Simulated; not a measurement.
# Phonon-limited resistivity of YbAs (Fm-3m), part 2 of 3

Each step names its level of theory.

So far. Step 2 (Relaxation): The largest force is now zero by symmetry and the largest stress component 0.017 GPa, small enough for phonons. The relaxed cell has a = 5.806 Å (conventional setting).

## Step 3: Lattice stability: q 2×2×2, k 6×6×6

Level of this step: DFT PBE, scalar-relativistic, plane waves, PAW.

Couplings are defined for a stable lattice alone, so phonons come first.

Contents of input.yaml:

```yaml
crystal:
  lattice:
    - [0.0, 2.9027677777, 2.9027677777]
    - [2.9027677777, 0.0, 2.9027677777]
    - [2.9027677777, 2.9027677777, 0.0]
  atoms:
    - { symbol: Yb, position: [0.0, 0.0, 0.0] }
    - { symbol: As, position: [0.5, 0.5, 0.5] }
kpoints:
  mp_grid: { grid: [6, 6, 6] }
hamiltonian:
  xc: pbe
scf:
  occupations: { method: methfessel_paxton, width: 0.2 }
output:
  eigenvalues: true
phonons:
  method: dfpt
  qmesh: [2, 2, 2]
  temperatures: { t_max: 1000, t_step: 50 }
  qpath:
    path:
      - [[0.0, 0.0, 0.0], [0.5, 0.0, 0.5], [0.625, 0.25, 0.625]]
      - [[0.375, 0.375, 0.75], [0.0, 0.0, 0.0], [0.5, 0.5, 0.5], [0.5, 0.25, 0.75], [0.5, 0.0, 0.5]]
    npoints: 10
```

The run is started by

```sh
$ dft run input.yaml --threads 4 --pin off --max-ram 10240MiB --backend cpu --events-out ev --progress --plain --runs-dir out
```

Numbers of over 12 decimals in the logs are rounded to 6 here.

What it wrote:

```text
[...]
Crystal: 2 atoms, lattice volume = 48.918 Å³
Basis set: ecut = 420 eV, 941 PW (Γ), exchange–correlation on 60×60×60 points (8 copies of the dense FFT grid, shifted against one another)
Bands: 24, of which v1, the nominal top of the filled ones, is band 20 counted from 1 (19 counted from 0)
Symmetry: 48 space group operations
k-points: 16 of 216
[...]
SCF iter   1: F=—  HF=-18654.157613 eV  |F-HF|=—  |Δ(HF+E_count)|=         —  Δρ=1.15e-1  dr2=6.91e0  ethr=3.10e-3  ⟨swp⟩=4.6  Hψ=1515  notcnv=0
[...]
SCF iter  16: F=-18653.397143 eV  HF=-18653.397143 eV  |F-HF|=7.28e-12  |Δ(HF+E_count)|=  3.64e-12  S|Δr|=    0.00e0  Δρ=1.25e-7  dr2=5.13e-12  ethr=1.00e-12  ⟨swp⟩=6.1  Hψ=2394  notcnv=0
SCF 1 converged in 16 iterations: F = -18653.397143 eV  dr2 = 5.13e-12
[...]
phonons: the bands overlap, so this run is a metal and interpolates without the dipole-dipole term. If the crystal is really an insulator or semiconductor, its LO-TO splitting is missing
NSCF: frozen V_eff on 16 k-points
[...]
DFPT response loops at q = (0, 0, 0) (fractional): preconditioner auto → Kerker (q_TF=auto, 2.627 Å⁻¹) (partly filled bands, converged f_vac=0.000); β = 1.00, the filter's whole step (`scf.mixing.beta` (0.50) is not read by the response loops under this deck's `scf.mixing.preconditioner`; to damp them name `kerker` or `kerker_dos`, under which they read `scf.mixing.beta`, and type it under 1.00, their step now; both keys bind the ground state too); Broyden in place of MSR1
[...]
SCF converged after 16 iterations
Stability not checked: this state was not tested for a lower state beside it, because cold or Methfessel-Paxton smearing, or corrected tetrahedra, fill the levels in a way that the test cannot read (fill_not_monotonic; see scf.lower_state_search)
Free energy (F): -18653.397143 eV
[...]
Internal energy: -18653.503422 eV  (E = F + TS)
E sigma→0 (E₀):  -18653.423713 eV
Entropy (-TS):   0.106279 eV (53.139 meV/atom)
Fermi energy:    11.499684 eV
[...]
--- Band table (eV; the first three rows and the last of 16) ---
  k-point 0: bands = [... 16 lower, 11.2931, 12.9476, 12.9476, 12.9476, 14.4515, 14.4515, 14.4515, 15.3390]
  k-point 1: bands = [... 16 lower, 11.2937, 11.5940, 12.0805, 12.0805, 14.6803, 14.9859, 14.9859, 16.7604]
  k-point 2: bands = [... 16 lower, 11.2950, 11.3230, 11.3604, 11.3604, 15.1702, 16.1861, 16.1861, 18.5807]
  k-point 15: bands = [... 16 lower, 11.2458, 11.2830, 11.3339, 11.4103, 14.4023, 16.1283, 17.0924, 18.1049]
--- Phonons (Γ-DFPT): 2 representative perturbations + reference (Σ response iterations 6) ---
  ASR residual: 4.983e-5 → 0.000e0 eV/Å²; symmetrization residual: 8.001e-6 eV/Å²
  ASR residual per site (eV/Å²): 1.50e-5 4.98e-5
  Γ frequencies (cm⁻¹): 0.00 0.00 0.00 160.83 160.83 160.83
--- Phonons (arbitrary-q DFPT): 3 irreducible q on the 2×2×2 mesh ---
  q = [0.0000, 0.0000, 0.0000] (star 1, of the zone-centre solve; hermiticity 3.22e-6, symmetrization 1.20e-11): -0.00 -0.00 0.00 160.83 160.83 160.83
  q = [0.0000, 0.0000, -0.5000] (star 4, 2 solved perturbations on 68 of 216 k-point pairs; hermiticity 4.47e-13, symmetrization 3.83e-12): 90.22 90.22 111.69 133.41 133.41 145.65
  q = [0.0000, -0.5000, -0.5000] (star 3, 4 solved perturbations in 152 linear systems a pass and spin channel, the states on 46 of 216 k-point pairs; hermiticity 8.41e-7, symmetrization 7.56e-13): 60.40 60.40 83.31 161.05 161.05 166.17
  sum rule: each row above includes the acoustic sum rule's correction from the zone centre's row sums; it moved no ω² by more than (0.43 cm⁻¹)²
  mesh force constants: q→R imaginary residual 4.13e-17; ASR residual 4.983e-5 → 0.000e0 eV/Å²; symmetrization residual 5.329e-15 eV/Å²
  interpolated dispersion: 62 rows × 6 modes
  density of states and harmonic sums: on the 18×18×18 q-mesh, interpolated from the force constants of a 2×2×2 supercell (no non-analytic term)
  largest difference from the sums on the solved wave vectors: F 9.56e-2 eV, S 1.28e-4 and C_V 3.23e-5 eV/K
  zero-point energy: 0.042390 eV/cell   skipped modes (ω ≤ 0): 3   left out of the sums: 8.57e-5 of the cell's modes: C_V's classical limit lies that fraction below 3 k_B per atom; for a crystal, a wire or a layer, F and S can be off by more, and a phonons.interpolated_qmesh denser along its periods is the remedy for the sampling
```

The job ended after 13 s (4 threads of Arm Neoverse V2, shared host; peak memory 0.57 GiB).

This step gave:

- zero point energy: 0.04239 eV/cell
- share of imaginary modes in the plain interpolation between solved wavevectors: 0
- highest frequency, solved or plainly interpolated: 166.2 cm⁻¹
- Debye temperature (second moment): 224 K

Solved on the 2×2×2 mesh alone; all other wavevectors are interpolated. Phonon branches along the path, in cm⁻¹:

| point | branch 1 | branch 2 | branch 3 | branch 4 | branch 5 | branch 6 |
| --- | --- | --- | --- | --- | --- | --- |
| Γ | 0 | 0 | 0 | 161 | 161 | 161 |
| halfway | 41 | 41 | 97 | 143 | 160 | 160 |
| X | 60 | 60 | 83 | 161 | 161 | 166 |
| halfway | 65 | 68 | 82 | 158 | 159 | 165 |
| U | 75 | 77 | 84 | 151 | 155 | 164 |
| jump to K | 75 | 77 | 84 | 151 | 155 | 164 |
| halfway | 45 | 76 | 90 | 142 | 149 | 160 |
| Γ | 0 | 0 | 0 | 161 | 161 | 161 |
| halfway | 57 | 57 | 73 | 150 | 150 | 156 |
| L | 90 | 90 | 112 | 133 | 133 | 146 |
| halfway | 80 | 82 | 100 | 138 | 152 | 154 |
| W | 72 | 72 | 97 | 140 | 162 | 162 |
| halfway | 64 | 78 | 80 | 153 | 161 | 165 |
| X | 60 | 60 | 83 | 161 | 161 | 166 |

The phonon branches as a text plot (rows in cm⁻¹):

```
    163 |**********************************              ********
    156 |  *     *     ****      ****    *****        ***     *
    149 |   *** *         ***   **          ***********     **
    142 |      *           ******             *     *  *****
    135 |                    ***               ********
    128 |
    121 |
    114 |                                        *
    107 |                    **                 * ***
    100 |       *           *  *               *     ******
     93 |      * *         * ** *             *  *         *
     87 |    **   ****    * *  *             *  * ****      *   *
     80 |             ******    **             *     ****   ****
     73 |               ****                * *         ****  *
     66 |   *          **   *    *           *              ****
     59 |         *****      **   **       **                  **
     52 |        *             *  **
     45 |  *    *               *         **
     38 |      *                 *  *     *
     31 |    **                   ***    *
     24 | * *                            *
     17 |  *                        **  *
     10 | *                          *  *
      3 |*                            **
         Γ           X  U|K            Γ         L        W     X
```

Lowest modes at the softest wavevector of the mesh. Modes at q = (0.500, 0.500, 0.000), with each element's share of the kinetic energy:

| mode | frequency (cm⁻¹) | Yb % | As % |
| --- | --- | --- | --- |
| 1 | 60.4 | 74 | 26 |
| 2 | 60.4 | 74 | 26 |
| 3 | 83.3 | 79 | 21 |
| 4 | 161.1 | 26 | 74 |
| 5 | 161.1 | 26 | 74 |
| 6 | 166.2 | 21 | 79 |

Displacements in mode 2 (60.4 cm⁻¹), the largest set to 1, in the home cell:
```
Yb1  1.00  0.00  0.00
As2 -0.90  0.00  0.00
```

Displacements in mode 4 (161.1 cm⁻¹), the largest set to 1, in the home cell:
```
Yb1 -0.39  0.00  0.00
As2 -1.00  0.00  0.00
```

Among the solved wavevectors the lowest mode, translations apart, is 60.4 cm⁻¹, so these are real on this k mesh.

## Step 4: Electron–phonon run: q 2×2×2, k 6×6×6, scattering 8×8×8

A first run on coarse meshes.

input.yaml, as its differences from that of step 3:

```diff
@@ -25 +25,6 @@
     npoints: 10
+  electrical_resistivity:
+    mesh: [8, 8, 8]
+    temperatures: [20.0, 50.0, 77.0, 100.0, 150.0, 200.0, 300.0, 400.0, 600.0, 800.0]
+  superconductivity: { mesh: [8, 8, 8], eliashberg_equations: false }
+  electron_occupations: "off"
```

What it wrote:

```text
[...]
Crystal: 2 atoms, lattice volume = 48.918 Å³
Basis set: ecut = 420 eV, 941 PW (Γ), exchange–correlation on 60×60×60 points (8 copies of the dense FFT grid, shifted against one another)
Bands: 24, of which v1, the nominal top of the filled ones, is band 20 counted from 1 (19 counted from 0)
Symmetry: 48 space group operations
k-points: 16 of 216
[...]
SCF iter   1: F=—  HF=-18654.157613 eV  |F-HF|=—  |Δ(HF+E_count)|=         —  Δρ=1.15e-1  dr2=6.91e0  ethr=3.10e-3  ⟨swp⟩=4.6  Hψ=1515  notcnv=0
[...]
SCF iter  16: F=-18653.397143 eV  HF=-18653.397143 eV  |F-HF|=7.28e-12  |Δ(HF+E_count)|=  3.64e-12  S|Δr|=    0.00e0  Δρ=1.25e-7  dr2=5.13e-12  ethr=1.00e-12  ⟨swp⟩=6.1  Hψ=2394  notcnv=0
SCF 1 converged in 16 iterations: F = -18653.397143 eV  dr2 = 5.13e-12
[...]
SCF iter   1: F=—  HF=-18654.157613 eV  |F-HF|=—  |Δ(HF+E_count)|=         —  Δρ=1.15e-1  dr2=6.91e0  ethr=3.10e-3  ⟨swp⟩=4.6  Hψ=1515  notcnv=0
[...]
SCF iter  16: F=-18653.397143 eV  HF=-18653.397143 eV  |F-HF|=7.28e-12  |Δ(HF+E_count)|=  3.64e-12  S|Δr|=    0.00e0  Δρ=1.25e-7  dr2=5.13e-12  ethr=1.00e-12  ⟨swp⟩=3.0  Hψ=1528  notcnv=0
SCF 2 converged in 16 iterations: F = -18653.397143 eV  dr2 = 5.13e-12
[...]
SCF converged after 16 iterations
[...]
Free energy (F): -18653.397143 eV
[...]
Internal energy: -18653.503422 eV  (E = F + TS)
E sigma→0 (E₀):  -18653.423713 eV
Entropy (-TS):   0.106279 eV (53.139 meV/atom)
Fermi energy:    11.499684 eV
[...]
--- Band table (eV; the first three rows and the last of 16) ---
  k-point 0: bands = [... 16 lower, 11.2931, 12.9476, 12.9476, 12.9476, 14.4515, 14.4515, 14.4515, 15.3390]
  k-point 1: bands = [... 16 lower, 11.2937, 11.5940, 12.0805, 12.0805, 14.6803, 14.9859, 14.9859, 16.7604]
  k-point 2: bands = [... 16 lower, 11.2950, 11.3230, 11.3604, 11.3604, 15.1702, 16.1861, 16.1861, 18.5807]
  k-point 15: bands = [... 16 lower, 11.2458, 11.2830, 11.3339, 11.4103, 14.4023, 16.1283, 17.0924, 18.1049]
[...]
ASR residual: 5.354e-5 → 0.000e0 eV/Å²; symmetrization residual: 1.244e-7 eV/Å²
  ASR residual per site (eV/Å²): 5.35e-5 4.48e-5
  Γ frequencies (cm⁻¹): 0.00 0.00 0.00 160.83 160.83 160.83
--- Phonons (arbitrary-q DFPT): 3 irreducible q on the 2×2×2 mesh ---
[...]
interpolated dispersion: 62 rows × 6 modes
[...]
--- Electrical resistivity: potentials and phonons of a 2×2×2 supercell ---
  scattering by harmonic phonons alone, with no dipole-dipole term; scattering by other electrons, impurities, surfaces and spin disorder is left out, and so is spin–orbit coupling
  the resistivity is that of a variational response, whose dependence on the energy is improved iteratively
  at the Fermi level of each mesh (of a tensor a third of its trace):
           mesh   spin    states/(eV spin)  plasma energy (eV)         λ      λ_tr    ħω_log (meV)
          8×8×8                     1.7970              3.5865    0.1273    0.1702          12.664
          4×4×4                     1.4554              2.7569    0.0940    0.1572          12.997
  resistivity on the deck's mesh, µΩ·cm:
     T (K)       trace/3  mesh converged            xx            yy            zz    lowest order   relaxation time
     20.00     4.7179e-2              no     4.7179e-2     4.7179e-2     4.7179e-2       7.8046e-2         6.4910e-2
     50.00     8.6680e-1              no     8.6680e-1     8.6680e-1     8.6680e-1        1.1690e0         9.0529e-1
     77.00      2.2355e0              no      2.2355e0      2.2355e0      2.2355e0        2.7539e0          2.2394e0
    100.00      3.4807e0              no      3.4807e0      3.4807e0      3.4807e0        4.1586e0          3.4564e0
    150.00      6.0843e0              no      6.0843e0      6.0843e0      6.0843e0        7.1284e0          6.0138e0
    200.00      8.5745e0              no      8.5745e0      8.5745e0      8.5745e0        1.0003e1          8.4653e0
    300.00      1.3469e1              no      1.3469e1      1.3469e1      1.3469e1        1.5671e1          1.3286e1
    400.00      1.8423e1              no      1.8423e1      1.8423e1      1.8423e1        2.1401e1          1.8159e1
    600.00      2.8808e1              no      2.8808e1      2.8808e1      2.8808e1        3.3371e1          2.8360e1
    800.00      3.9885e1              no      3.9885e1      3.9885e1      3.9885e1        4.6235e1          3.9162e1
  mean free path at 20 K (of a tensor a third of its trace): 2828 nm by what each carries, 2302 by the Fermi surface alone
  Hall coefficient in a weak field at 20 K (a third of the trace): 2.848e-10 m³/C (how far it moves between the two finest meshes is not known); by each state's relaxation time: 3.213e-10 m³/C; by a constant relaxation time: 2.261e-10 m³/C
[...]
the resistivity times a path that all electrons share, by the Fermi surface of the deck's mesh alone (a third of the trace): 1.086e-15 Ω·m²
  not converged in the mesh (λ; λ_tr; the resistivity at 20 K by 27.34 %; the resistivity at 50 K by 48.58 %; the resistivity at 77 K by 54.08 %; the resistivity at 100 K by 55.24 %; the resistivity at 150 K by 55.45 %; the resistivity at 200 K by 55.18 %; the resistivity at 300 K by 54.31 %; the resistivity at 400 K by 53.30 %; the resistivity at 600 K by 52.24 %; the resistivity at 800 K by 53.96 %): between neighb [...]
  vibrations of 8 cells: unjudged by the run; compare a larger repeat
  the changes of the potential over all sites missed a rigid shift's by 0.00 % (the site terms' by 0.04 %)
  between the force constants' wavevectors the phonons are obtained by Fourier interpolation alone: phonons.electron_occupations is off
--- Superconductivity: potentials and phonons of a 2×2×2 supercell ---
  pairing by harmonic phonons, in the closed forms alone; spin fluctuations are left out, and so is spin–orbit coupling
           mesh         λ    ħω_log (meV)  μ* declared at (meV)
          8×8×8    0.1273          12.664               14.856
          4×4×4    0.0940          12.997               14.755
  λ by the species' shares of the modes' patterns: Yb 0.0596, As 0.0677
  transition temperature on the deck's mesh (K), isotropic and anisotropic, restricted to the Fermi surface (FSR) and over the full bandwidth (FBW), and the last with the density of states resolved in a narrower window:
        μ*   McMillan   Allen–Dynes      iso. FSR      iso. FBW    aniso. FSR    aniso. FBW  narrow window
      0.08      0.000         0.000             -             -             -             -              -
      0.10      0.000         0.000             -             -             -             -              -
      0.12          -             -             -             -             -             -              -
      0.13          -             -             -             -             -             -              -
      0.14          -             -             -             -             -             -              -
      0.16          -             -             -             -             -             -              -
      0.20          -             -             -             -             -             -              -
  not judged without the Eliashberg equations: between neighbouring meshes, the two finest first, λ moves by 26.14 %
  vibrations of 8 cells: unjudged by the run; compare a larger repeat
[...]
```

Elapsed: 44 s, on 4 threads; peak memory 0.74 GiB.

This step gave:

```yaml
resistivity_at_300_k: 13.47 μΩ cm
coupling_constant_lambda: 0.1273
density_of_states_at_the_fermi_level: 1.797 states/eV a spin and cell
log_mean_phonon_energy_omega_log: 12.66 meV
transport_coupling_constant_lambda_tr: 0.1702, 0.1702, 0.1702 (xx, yy, zz)
drude_plasma_energy: 3.586, 3.586, 3.586 eV (xx, yy, zz)
resistivity_times_mean_free_path: 10.86, 10.86, 10.86 × 10⁻¹⁶ Ω m² (xx, yy, zz)
second_moment_phonon_energy_omega: 14.86 meV
coupling_lambda_by_branch: 0.0243, 0.0193, 0.0177, 0.0279, 0.0217, 0.0164 (branches by rank of frequency)
```

The Eliashberg function α²F has structure finer than the step of the table below, so its rows give means over 0.5 meV, whole bins alone (the curve runs from 0.08 to 20.5 meV). Peaks (meV: height): α²F 8.77: 0.0657, 19.72: 0.381; α²F tr 12.31: 0.111, 17.46: 0.345, 19.72: 0.433.

The Eliashberg function α²F by phonon energy; means over each step:

| phonon energy (meV) | α²F | α²F tr |
| --- | --- | --- |
| 1.0 | 0 | 0 |
| 1.5 | 6.0e-5 | 6.0e-6 |
| 2.0 | 1.7e-4 | 9.0e-5 |
| 2.5 | 4.1e-4 | 1.8e-4 |
| 3.0 | 0.00137 | 6.8e-4 |
| 3.5 | 0.00373 | 0.00210 |
| 4.0 | 0.00431 | 0.00283 |
| 4.5 | 0.00540 | 0.00404 |
| 5.0 | 0.00720 | 0.00624 |
| 5.5 | 0.00900 | 0.00849 |
| 6.0 | 0.00989 | 0.00972 |
| 6.5 | 0.0129 | 0.0130 |
| 7.0 | 0.0177 | 0.0172 |
| 7.5 | 0.0258 | 0.0237 |
| 8.0 | 0.0357 | 0.0335 |
| 8.5 | 0.0455 | 0.0469 |
| 9.0 | 0.0484 | 0.0542 |
| 9.5 | 0.0428 | 0.0547 |
| 10.0 | 0.0471 | 0.0649 |
| 10.5 | 0.0459 | 0.0628 |
| 11.0 | 0.0343 | 0.0482 |
| 11.5 | 0.0372 | 0.0523 |
| 12.0 | 0.0551 | 0.0898 |
| 12.5 | 0.0455 | 0.0839 |
| 13.0 | 0.0137 | 0.0276 |
| 13.5 | 0.00166 | 0.00371 |
| 14.0 | 2.6e-5 | 7.2e-5 |
| 14.5 | 0 | 0 |
| 15.0 | 0 | 0 |
| 15.5 | 0 | 0 |
| 16.0 | 0 | 0 |
| 16.5 | 0.00296 | 0.00489 |
| 17.0 | 0.0736 | 0.118 |
| 17.5 | 0.191 | 0.305 |
| 18.0 | 0.190 | 0.309 |
| 18.5 | 0.172 | 0.274 |
| 19.0 | 0.178 | 0.262 |
| 19.5 | 0.267 | 0.339 |
| 20.0 | 0.145 | 0.156 |

By its own test the run is not converged in the mesh. λ = 0.127 and 13.5 μΩ cm at 300 K. The run's own test puts 54 % between its two finest meshes on the component of the resistivity at 300 K that moves most, so it is not converged. By the run's own test λ moves by 26 % between its two finest scattering meshes.

## Step 5: Resistivity: q 2×2×2, k 6×6×6, scattering 12×12×12

The next rung changes the scattering mesh, which samples the Fermi surface.

input.yaml, as its differences from that of step 4:

```diff
@@ -26,5 +26,4 @@
   electrical_resistivity:
-    mesh: [8, 8, 8]
+    mesh: [12, 12, 12]
     temperatures: [20.0, 50.0, 77.0, 100.0, 150.0, 200.0, 300.0, 400.0, 600.0, 800.0]
-  superconductivity: { mesh: [8, 8, 8], eliashberg_equations: false }
-  electron_occupations: "off"
+  superconductivity: { mesh: [12, 12, 12] }
```

What it wrote:

```text
[...]
Crystal: 2 atoms, lattice volume = 48.918 Å³
Basis set: ecut = 420 eV, 941 PW (Γ), exchange–correlation on 60×60×60 points (8 copies of the dense FFT grid, shifted against one another)
Bands: 24, of which v1, the nominal top of the filled ones, is band 20 counted from 1 (19 counted from 0)
Symmetry: 48 space group operations
k-points: 16 of 216
[...]
not converged in the mesh (λ): between neighbouring meshes, the two finest first, λ moves by 27.28 % and 48.59 % and the anisotropic transition temperature over the full bandwidth at μ* = 0.13 by nothing (neither mesh has one) and nothing (neither mesh has one); converged means that the two finest part by at most 2.00 % and 5.00 %
  vibrations of 8 cells: unjudged by the run; compare a larger repeat
[...]
[key lines of the parts left out:]
SCF converged after 16 iterations
Free energy (F): -18653.397143 eV
Fermi energy:    11.499684 eV
```

The job ended after 82 s (4 threads; peak memory 1.8 GiB; 4.9 min of CPU time).

This step gave:

- resistivity at 300 K: 12.54 μΩ cm
- coupling constant λ: 0.1599
- density of states at the Fermi level: 1.773 states/eV a spin and cell
- log mean phonon energy ħω_log: 12.9 meV
- transport coupling constant λ_tr: 0.1858, 0.1858, 0.1858 (xx, yy, zz)
- Drude plasma energy: 3.996, 3.996, 3.996 eV (xx, yy, zz)
- resistivity times mean free path: 9.355, 9.355, 9.355 × 10⁻¹⁶ Ω m² (xx, yy, zz)
- second-moment phonon energy ħω₂: 15.11 meV
- coupling λ by branch: 0.029, 0.0236, 0.02, 0.0379, 0.0281, 0.0214 (branches by rank of frequency)

By its own test the run is not converged in the mesh. λ = 0.160 and 12.5 μΩ cm at 300 K, against 0.127 and 13.5 in the run with q 2×2×2, k 6×6×6, scattering 8×8×8 (+25.6 % and -6.9 %). The run's own test puts 22 % between its two finest meshes on the component of the resistivity at 300 K that moves most, more than that change. By the run's own test λ moves by 27 % between its two finest scattering meshes.

[end of part 2 of 3]

[Logs are printed without paths, hosts, clocks, repeated set-up lines and the standing remarks that a program may print on its own settings, such as how far it seeks lower states.]

[Hosts, paths, dates, database ids (printed as entryN), source tags and the programs' standing remarks are cut or masked in the printed files.]
